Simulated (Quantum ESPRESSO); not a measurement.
## ZrC (Fm-3m): phonons by level of theory

How much do the vibrations of ZrC (Fm-3m) move from one level of theory to another?

Program: Quantum ESPRESSO 7.5. Level of theory: DFT LDA, scalar-relativistic, plane waves, PseudoDojo norm-conserving pseudopotentials. Results are calculated unless marked as measured.

The database entry behind the starting cell differs from later determinations by our own check (an axis about 0.7 % long against later determinations), so it need not match the best structure at ambient conditions.

## (1) Starting point

It takes space group Fm-3m (No. 225, cubic). Conventional cell: a = 4.730 Å, b = 4.730 Å, c = 4.730 Å, α = 90.00°, β = 90.00°, γ = 90.00°. Nearest to Zr lie 6 C at 2.37 Å. Nearest to C lie 6 Zr at 2.37 Å. Farther neighbours are not listed.

Coordinates:

```
Zr C
1.0
    -2.36500    0.00000    2.36500
     0.00000    2.36500    2.36500
    -2.36500    2.36500    0.00000
Zr C
1 1
Direct
  0.50000 0.50000 0.50000
  0.00000 0.00000 0.00000
```

## (2) A first look

A cheap run with smearing and empty bands tells whether the crystal has a gap, which decides between fixed occupations and smearing later on.

Contents of probe.in:

```
&CONTROL
  calculation = 'scf'
  prefix      = 'x'
  outdir      = './tmp'
  pseudo_dir  = './pseudo'
  tprnfor     = .true.
  tstress     = .true.
  verbosity   = 'high'
/
&SYSTEM
  ibrav       = 2
  celldm(1)   = 8.93840457
  nat         = 2
  ntyp        = 2
  ecutwfc     = 82.0
  occupations = 'smearing'
  smearing    = 'gaussian'
  degauss     = 0.01
/
&ELECTRONS
  conv_thr         = 1.0d-07
  mixing_beta      = 0.7
  electron_maxstep = 100
/
ATOMIC_SPECIES
 Zr     91.2240  Zr.upf
 C      12.0110  C.upf
ATOMIC_POSITIONS crystal
 Zr     0.500000000   0.500000000   0.500000000
 C      0.000000000   0.000000000   0.000000000
K_POINTS automatic
 6 6 6 0 0 0
```

Started as:

```console
> OMP_NUM_THREADS=1 mpirun -n 4 pw.x -nk 4 -in probe.in > probe.out
```

What it wrote:

```text
[banners, grids, parts of the stress and lines that vanish by symmetry left out]
Program PWSCF v.7.5
     bravais-lattice index     =            2
     lattice parameter (alat)  =       8.9384  a.u.
[...]
kinetic-energy cutoff     =      82.0000  Ry
     charge density cutoff     =     328.0000  Ry
     scf convergence threshold =      1.0E-07
[...]
Exchange-correlation= SLA  PW   NOGX NOGC
                           (   1   4   0   0   0   0   0)
[...]
48 Sym. Ops., with inversion, found
[...]
(     0          1          0      )
                  (     0          0          1      )
[...]
(  0.0000000  1.0000000  0.0000000 )
                  (  0.0000000  0.0000000  1.0000000 )
[...]
(     1          0         -1      )
                  (     0          0         -1      )
[...]
(  0.0000000 -1.0000000  0.0000000 )
[...]
(     0          1         -1      )
                  (     0          1          0      )
[...]
( -1.0000000  0.0000000  0.0000000 )
                  (  0.0000000  1.0000000  0.0000000 )
[...]
number of k points=    16  Gaussian smearing, width (Ry)=  0.0100
[...]
End of self-consistent calculation
[...]
the Fermi energy is    14.3162 ev
!    total energy              =    -113.56626148 Ry
[...]
convergence has been achieved in  10 iterations
[...]
atom    1 type  1   force =    -0.00000000   -0.00000000   -0.00000000
     atom    2 type  2   force =     0.00000000    0.00000000    0.00000000
[...]
Total force =     0.000000     Total SCF correction =     0.000000
[...]
total   stress  (Ry/bohr**3)                   (kbar)     P=     -121.44
[...]
XML data file, charge density, pseudopotentials, collected wavefunctions

   JOB DONE.
```

Elapsed: 3 s, on 4 MPI ranks of Arm Neoverse V1, shared host; 12 s of CPU time.

This step gave:

```yaml
volume_per_atom: 13.23 Å³
pressure: -12.14 GPa
gap_on_the_k_mesh: 0 eV
```

No gap opens on this mesh, so smearing is kept; the start stands at -12 GPa.

## (3) Relaxation

The relaxation runs at a cutoff a fifth above that of the response, since stress converges more slowly with the basis than frequencies do. Forces and stress are brought to rest with tight thresholds.

Contents of relax.in:

```
&CONTROL
  calculation   = 'vc-relax'
  prefix        = 'x'
  outdir        = './tmp'
  pseudo_dir    = './pseudo'
  tprnfor       = .true.
  tstress       = .true.
  forc_conv_thr = 2.0d-05
  etot_conv_thr = 1.0d-07
  nstep         = 40
/
&SYSTEM
  ibrav       = 2
  celldm(1)   = 8.93840457
  nat         = 2
  ntyp        = 2
  ecutwfc     = 98
  occupations = 'smearing'
  smearing    = 'mv'
  degauss     = 0.02
/
&ELECTRONS
  conv_thr         = 1.0d-11
  mixing_beta      = 0.7
  electron_maxstep = 100
/
&IONS
/
&CELL
  press_conv_thr = 0.2
/
ATOMIC_SPECIES
 Zr     91.2240  Zr.upf
 C      12.0110  C.upf
ATOMIC_POSITIONS crystal
 Zr     0.500000000   0.500000000   0.500000000
 C      0.000000000   0.000000000   0.000000000
K_POINTS automatic
 14 14 14 0 0 0
```

Started as:

```console
> OMP_NUM_THREADS=1 mpirun -n 4 pw.x -nk 4 -in relax.in > relax.out
```

What it wrote:

```text
[banners, grids, parts of the stress and lines that vanish by symmetry left out]
[banner, memory and clock lines left out]
Program PWSCF v.7.5

[...]
kinetic-energy cutoff     =      98.0000  Ry
     charge density cutoff     =     392.0000  Ry
     scf convergence threshold =      1.0E-11
[...]
energy convergence thresh.=      1.0E-07
     force convergence thresh. =      2.0E-05
     press convergence thresh. =      2.0E-01
     Exchange-correlation= SLA  PW   NOGX NOGC
                           (   1   4   0   0   0   0   0)
[...]
48 Sym. Ops., with inversion, found
[...]
number of k points=   104  Marzari-Vanderbilt smearing, width (Ry)=  0.0200
[...]
End of self-consistent calculation
[...]
the Fermi energy is    14.3641 ev
!    total energy              =    -113.56694583 Ry
[...]
convergence has been achieved in  16 iterations
[...]
atom    1 type  1   force =     0.00000000    0.00000000    0.00000000
     atom    2 type  2   force =     0.00000000    0.00000000   -0.00000000
     Total force =     0.000000     Total SCF correction =     0.000000
[...]
total   stress  (Ry/bohr**3)                   (kbar)     P=     -122.19
[...]
number of bfgs steps    =   0
[...]
CELL_PARAMETERS (alat=  8.93840457)
[...]
ATOMIC_POSITIONS (crystal)
Zr               0.5000000000        0.5000000000        0.5000000000
C               -0.0000000000        0.0000000000        0.0000000000
[...]
New effective cutoffs (rho, wfc):  408.12  102.20
[...]
End of self-consistent calculation
[...]
the Fermi energy is    15.4506 ev
!    total energy              =    -113.57105148 Ry
[...]
convergence has been achieved in   9 iterations
[...]
atom    1 type  1   force =     0.00000000    0.00000000   -0.00000000
     atom    2 type  2   force =     0.00000000    0.00000000    0.00000000
     Total force =     0.000000     Total SCF correction =     0.000000
[...]
total   stress  (Ry/bohr**3)                   (kbar)     P=       18.92
[...]
number of bfgs steps    =   1
[...]
CELL_PARAMETERS (alat=  8.93840457)
[...]
ATOMIC_POSITIONS (crystal)
Zr               0.5000000000        0.5000000000        0.5000000000
C               -0.0000000000        0.0000000000        0.0000000000
[...]
New effective cutoffs (rho, wfc):  405.90  101.64
[...]
End of self-consistent calculation
[...]
the Fermi energy is    15.3051 ev
!    total energy              =    -113.57113205 Ry
[...]
convergence has been achieved in   9 iterations
[...]
atom    1 type  1   force =    -0.00000000    0.00000000   -0.00000000
     atom    2 type  2   force =    -0.00000000   -0.00000000   -0.00000000
     Total force =     0.000000     Total SCF correction =     0.000000
[...]
total   stress  (Ry/bohr**3)                   (kbar)     P=       -1.63
[...]
number of bfgs steps    =   2
[...]
CELL_PARAMETERS (alat=  8.93840457)
[...]
ATOMIC_POSITIONS (crystal)
[...]
New effective cutoffs (rho, wfc):  406.07  101.69
[...]
End of self-consistent calculation
[...]
the Fermi energy is    15.3167 ev
!    total energy              =    -113.57113267 Ry
[...]
convergence has been achieved in   7 iterations
[...]
atom    1 type  1   force =     0.00000000    0.00000000   -0.00000000
     atom    2 type  2   force =    -0.00000000   -0.00000000    0.00000000
     Total force =     0.000000     Total SCF correction =     0.000000
[...]
total   stress  (Ry/bohr**3)                   (kbar)     P=       -0.02
[...]
number of bfgs steps    =   3
[...]
small trust_radius: resetting bfgs history
[...]
CELL_PARAMETERS (alat=  8.93840457)
[...]
ATOMIC_POSITIONS (crystal)
[...]
New effective cutoffs (rho, wfc):  406.07  101.69
[...]
End of self-consistent calculation
[...]
the Fermi energy is    15.3168 ev
!    total energy              =    -113.57113267 Ry
[...]
convergence has been achieved in   4 iterations
[...]
atom    1 type  1   force =     0.00000000    0.00000000    0.00000000
     atom    2 type  2   force =     0.00000000    0.00000000    0.00000000
     Total force =     0.000000     Total SCF correction =     0.000000
[...]
total   stress  (Ry/bohr**3)                   (kbar)     P=        0.00
[...]
bfgs converged in   5 scf cycles and   4 bfgs steps
[...]
End of BFGS Geometry Optimization
     Final enthalpy           =    -113.5711326718 Ry
     File ./tmp/x.bfgs deleted, as requested
[...]
CELL_PARAMETERS (alat=  8.93840457)
[...]
ATOMIC_POSITIONS (crystal)
Zr               0.5000000000        0.5000000000        0.5000000000
C                0.0000000000       -0.0000000000        0.0000000000
[...]
Final scf calculation at the relaxed structure.
[...]
kinetic-energy cutoff     =      98.0000  Ry
     charge density cutoff     =     392.0000  Ry
     scf convergence threshold =      1.0E-13
[...]
press convergence thresh. =      2.0E-01
     Exchange-correlation= SLA  PW   NOGX NOGC
                           (   1   4   0   0   0   0   0)
[...]
48 Sym. Ops., with inversion, found
[...]
number of k points=   104  Marzari-Vanderbilt smearing, width (Ry)=  0.0200
[...]
c_bands:  1 eigenvalues not converged
     c_bands:  1 eigenvalues not converged
[...]
End of self-consistent calculation
[...]
the Fermi energy is    15.3168 ev
!    total energy              =    -113.57112946 Ry
[...]
convergence has been achieved in  25 iterations
[...]
atom    1 type  1   force =    -0.00000000   -0.00000000   -0.00000000
     atom    2 type  2   force =     0.00000000    0.00000000    0.00000000
     Total force =     0.000000     Total SCF correction =     0.000000
[...]
total   stress  (Ry/bohr**3)                   (kbar)     P=        0.03
[...]
XML data file, charge density, pseudopotentials, collected wavefunctions
```

The job ended after 97 s (4 MPI ranks; 6.5 min of CPU time).

Relaxation path:

```tsv
step	energy less that of the first step (eV)	largest force (eV/Å)	pressure (GPa)	volume (Å³)
1	0.0000	0.0000	-12.22	26.46
2	-0.0559	0.0000	1.89	24.84
3	-0.0570	0.0000	-0.16	25.05
4	-0.0570	0.0000	0.00	25.03
5	-0.0570	0.0000	0.00	25.03
6	-0.0569	0.0000	0.00	25.03
```

```tsv
conventional cell, symmetrised	before	after	change
a (Å)	4.730	4.643	-1.8 %
b (Å)	4.730	4.643	-1.8 %
c (Å)	4.730	4.643	-1.8 %
volume (Å³/atom)	13.23	12.52	-5.4 %
```

The relaxed structure:

```cif
data_structure
_symmetry_space_group_name_H-M 'P 1'
_symmetry_Int_Tables_number 1
_cell_length_a 3.2834
_cell_length_b 3.2834
_cell_length_c 3.2834
_cell_angle_alpha 60.000
_cell_angle_beta 60.000
_cell_angle_gamma 60.000
_cell_volume 25.03
loop_
_atom_site_label
_atom_site_type_symbol
_atom_site_fract_x
_atom_site_fract_y
_atom_site_fract_z
_atom_site_occupancy
Zr1 Zr 0.50000 0.50000 0.50000 1
C2 C 0.00000 0.00000 0.00000 1
```

The last row of the table of steps is pw.x's closing run on a basis chosen anew for the final cell, so its energy can jump.

Read from the output:

| Item | Value |
| --- | --- |
| volume per atom | 12.52 Å³ |
| pressure | 0.003000 GPa |

The volume changes by -5.4 % from the cell with which this run began.

## (4) Ground state

Perturbation theory inherits every error of the wavefunctions, so the threshold is set near the limit of the arithmetic. Smearing stays on, as the first look found no gap above 0.3 eV.

Contents of scf.in:

```
&CONTROL
  calculation = 'scf'
  prefix      = 'x'
  outdir      = './tmp'
  pseudo_dir  = './pseudo'
  tprnfor     = .true.
  tstress     = .true.
/
&SYSTEM
  ibrav       = 2
  celldm(1)   = 8.77484623
  nat         = 2
  ntyp        = 2
  ecutwfc     = 82.0
  occupations = 'smearing'
  smearing    = 'mv'
  degauss     = 0.02
/
&ELECTRONS
  conv_thr         = 1.0d-12
  mixing_beta      = 0.7
  electron_maxstep = 100
/
ATOMIC_SPECIES
 Zr     91.2240  Zr.upf
 C      12.0110  C.upf
ATOMIC_POSITIONS crystal
 Zr     0.500000000   0.500000000   0.500000000
 C      0.000000000   0.000000000   0.000000000
K_POINTS automatic
 16 16 16 0 0 0
```

Started as:

```console
> OMP_NUM_THREADS=1 mpirun -n 4 pw.x -nk 4 -in scf.in > scf.out
```

What it wrote:

```text
[banners, grids, parts of the stress and lines that vanish by symmetry left out]
[banner, memory and clock lines left out]
Program PWSCF v.7.5

[...]
kinetic-energy cutoff     =      82.0000  Ry
     charge density cutoff     =     328.0000  Ry
     scf convergence threshold =      1.0E-12
[...]
Exchange-correlation= SLA  PW   NOGX NOGC
                           (   1   4   0   0   0   0   0)
[...]
48 Sym. Ops., with inversion, found
[...]
number of k points=   145  Marzari-Vanderbilt smearing, width (Ry)=  0.0200
[...]
End of self-consistent calculation
[...]
the Fermi energy is    15.3227 ev
!    total energy              =    -113.57106518 Ry
[...]
convergence has been achieved in  17 iterations
[...]
atom    1 type  1   force =    -0.00000000   -0.00000000    0.00000000
     atom    2 type  2   force =     0.00000000    0.00000000    0.00000000
     Total force =     0.000000     Total SCF correction =     0.000000
[...]
total   stress  (Ry/bohr**3)                   (kbar)     P=       -0.48
[...]
XML data file, charge density, pseudopotentials, collected wavefunctions
```

Wall time 24 s (4 MPI ranks); 97 s of CPU time.

Numbers from this step:

```
pressure : -0.04800 GPa
```

The cell stands at -0.048 GPa, close enough for phonons.

## (5) Zone-centre response

At q = 0 one unit cell holds all displacements; symmetry groups them into irreducible representations that are solved one by one. With smeared occupations no response to a homogeneous field can be asked.

Contents of ph.in:

```
phonons
&INPUTPH
  prefix       = 'x'
  outdir       = './tmp'
  fildyn       = 'g.dyn'
  tr2_ph       = 1.0d-18
  alpha_mix(1) = 0.4
  nmix_ph      = 8
/
0.000000000000 0.000000000000 0.000000000000
```

Started as:

```console
> OMP_NUM_THREADS=1 mpirun -n 4 ph.x -nk 4 -in ph.in > ph.out
```

What it wrote:

```text
[banners, grids, parts of the stress and lines that vanish by symmetry left out]
[banner, memory and clock lines left out]
Program PHONON v.7.5

     ./tmp/x.save/

     IMPORTANT: XC functional enforced from input :
     Exchange-correlation= PW
                           (   1   4   0   0   0   0   0)
     Any further DFT definition will be discarded
     Please, verify this is what you really want

     G-vector sticks info

     Reading collected, re-writing distributed wavefunctions in ./tmp/

     Number and degeneracy of irreps per q-point
       N         xq(1)         xq(2)         xq(3)   N irreps
       1   0.000000000   0.000000000   0.000000000       2
        3   3

     Calculation of q =    0.0000000   0.0000000   0.0000000

     phonons

     bravais-lattice index     =            2
     lattice parameter (alat)  =       8.7748  a.u.
     unit-cell volume          =     168.9112 (a.u.)^3
     number of atoms/cell      =            2
     number of atomic types    =            2
     kinetic-energy cut-off    =      82.0000  Ry
     charge density cut-off    =     328.0000  Ry
     convergence threshold     =      1.0E-18
     beta                      =       0.4000
     number of iterations used =            8
     Exchange-correlation= PW
                           (   1   4   0   0   0   0   0)

     celldm(1)=    8.77485  celldm(2)=    0.00000  celldm(3)=    0.00000
     celldm(4)=    0.00000  celldm(5)=    0.00000  celldm(6)=    0.00000

     crystal axes: (cart. coord. in units of alat)
               a(1) = ( -0.5000  0.0000  0.5000 )
               a(2) = (  0.0000  0.5000  0.5000 )
               a(3) = ( -0.5000  0.5000  0.0000 )

     reciprocal axes: (cart. coord. in units 2 pi/alat)
               b(1) = ( -1.0000 -1.0000  1.0000 )
               b(2) = (  1.0000  1.0000  1.0000 )
               b(3) = ( -1.0000  1.0000 -1.0000 )

     Atoms inside the unit cell:

     Cartesian axes

     site n.  atom      mass           positions (alat units)
        1  Zr     91.2240   tau(    1) = (   -0.50000    0.50000    0.50000  )
        2  C      12.0110   tau(    2) = (    0.00000    0.00000    0.00000  )

     Computing dynamical matrix for
                    q = (   0.0000000   0.0000000   0.0000000 )

     49 Sym.Ops. (with q -> -q+G )

     G cutoff =  639.7247  (  16865 G-vectors)     FFT grid: ( 36, 36, 36)

     number of k points=   145  Marzari-Vanderbilt smearing, width (Ry)=  0.0200

     PseudoPot. # 1 for Zr read from file:
     ./pseudo/Zr.upf
     Pseudo is Norm-conserving + core correction, Zval = 12.0
     Using radial grid of 1584 points,  6 beta functions with:
                l(1) =   0
                l(2) =   0
                l(3) =   1
                l(4) =   1
                l(5) =   2
                l(6) =   2

     PseudoPot. # 2 for C  read from file:
     ./pseudo/C.upf
     Pseudo is Norm-conserving + core correction, Zval =  4.0
     Using radial grid of 1234 points,  4 beta functions with:
                l(1) =   0
                l(2) =   0
                l(3) =   1
                l(4) =   1

     Mode symmetry, O_h (m-3m)  point group:

     Atomic displacements:
     There are    2 irreducible representations

     Representation     1      3 modes -  To be done

     Representation     2      3 modes -  To be done

     Alpha used in Ewald sum =   2.8000

     Representation #   1 modes #   1   2   3

     Self-consistent Calculation
      iter #   1   av.it.:   6.3
      thresh= 1.000E-02 alpha_mix =  0.400 |ddv_scf|^2 =  2.208E-07
      iter #   2   av.it.:  11.5
      thresh= 4.699E-05 alpha_mix =  0.400 |ddv_scf|^2 =  2.358E-08
      iter #   3   av.it.:  11.8
      thresh= 1.535E-05 alpha_mix =  0.400 |ddv_scf|^2 =  3.888E-10
      iter #   4   av.it.:  12.0
      thresh= 1.972E-06 alpha_mix =  0.400 |ddv_scf|^2 =  2.109E-11
      iter #   5   av.it.:  12.3
      thresh= 4.593E-07 alpha_mix =  0.400 |ddv_scf|^2 =  1.827E-13
      iter #   6   av.it.:  11.8
      thresh= 4.274E-08 alpha_mix =  0.400 |ddv_scf|^2 =  3.413E-14
      iter #   7   av.it.:  12.5
      thresh= 1.847E-08 alpha_mix =  0.400 |ddv_scf|^2 =  4.663E-17
      iter #   8   av.it.:  12.2
      thresh= 6.829E-10 alpha_mix =  0.400 |ddv_scf|^2 =  3.166E-18
      iter #   9   av.it.:  12.4
      thresh= 1.779E-10 alpha_mix =  0.400 |ddv_scf|^2 =  3.009E-20

     End of self-consistent calculation

     Convergence has been achieved

     Representation #   2 modes #   4   5   6

     Self-consistent Calculation
      iter #   1   av.it.:   7.5
      thresh= 1.000E-02 alpha_mix =  0.400 |ddv_scf|^2 =  1.652E-06
      iter #   2   av.it.:  11.4
      thresh= 1.285E-04 alpha_mix =  0.400 |ddv_scf|^2 =  1.324E-07
      iter #   3   av.it.:  11.7
      thresh= 3.639E-05 alpha_mix =  0.400 |ddv_scf|^2 =  3.147E-09
      iter #   4   av.it.:  12.4
      thresh= 5.610E-06 alpha_mix =  0.400 |ddv_scf|^2 =  2.094E-11
      iter #   5   av.it.:  12.3
      thresh= 4.576E-07 alpha_mix =  0.400 |ddv_scf|^2 =  1.680E-12
      iter #   6   av.it.:  12.3
      thresh= 1.296E-07 alpha_mix =  0.400 |ddv_scf|^2 =  1.852E-13
      iter #   7   av.it.:  12.5
      thresh= 4.304E-08 alpha_mix =  0.400 |ddv_scf|^2 =  5.526E-17
      iter #   8   av.it.:  11.6
      thresh= 7.434E-10 alpha_mix =  0.400 |ddv_scf|^2 =  1.516E-17
      iter #   9   av.it.:  12.3
      thresh= 3.893E-10 alpha_mix =  0.400 |ddv_scf|^2 =  8.635E-20

     End of self-consistent calculation

     Convergence has been achieved

     Number of q in the star =    1
     List of q in the star:
          1   0.000000000   0.000000000   0.000000000

     Diagonalizing the dynamical matrix

     q = (    0.000000000   0.000000000   0.000000000 )

 **************************************************************************
     freq (    1) =       0.016021 [THz] =       0.534407 [cm-1]
     freq (    2) =       0.016021 [THz] =       0.534407 [cm-1]
     freq (    3) =       0.016021 [THz] =       0.534407 [cm-1]
     freq (    4) =      13.442350 [THz] =     448.388522 [cm-1]
     freq (    5) =      13.442350 [THz] =     448.388522 [cm-1]
     freq (    6) =      13.442350 [THz] =     448.388522 [cm-1]
 **************************************************************************

     Mode symmetry, O_h (m-3m)  point group:

     freq (   1-   3) =          0.5  [cm-1]   --> T_1u G_15  G_4- I
     freq (   4-   6) =        448.4  [cm-1]   --> T_1u G_15  G_4- I
```

It took 3.5 min on 4 MPI ranks.

This step gave:

```
largest acoustic frequency at the zone centre before the sum rule : 0.53 cm⁻¹
highest optical zone-centre mode (no LO-TO term)                  : 448.4 cm⁻¹
lowest optical zone-centre mode                                   : 448.4 cm⁻¹
```

The acoustic modes at Γ come out as far as 0.5 cm⁻¹ from zero, where they should vanish, a small numerical error.

(Part 1 of 6 ends here.)

[Host names and launcher messages were left out of these logs when they were recorded.]

[Logs are printed without paths, hosts, clocks, repeated set-up lines and the standing remarks that a program may print on its own settings, such as how far it seeks lower states.]

[Hosts, paths, dates, database ids (printed as entryN), source tags and the programs' standing remarks are cut or masked in the printed files.]
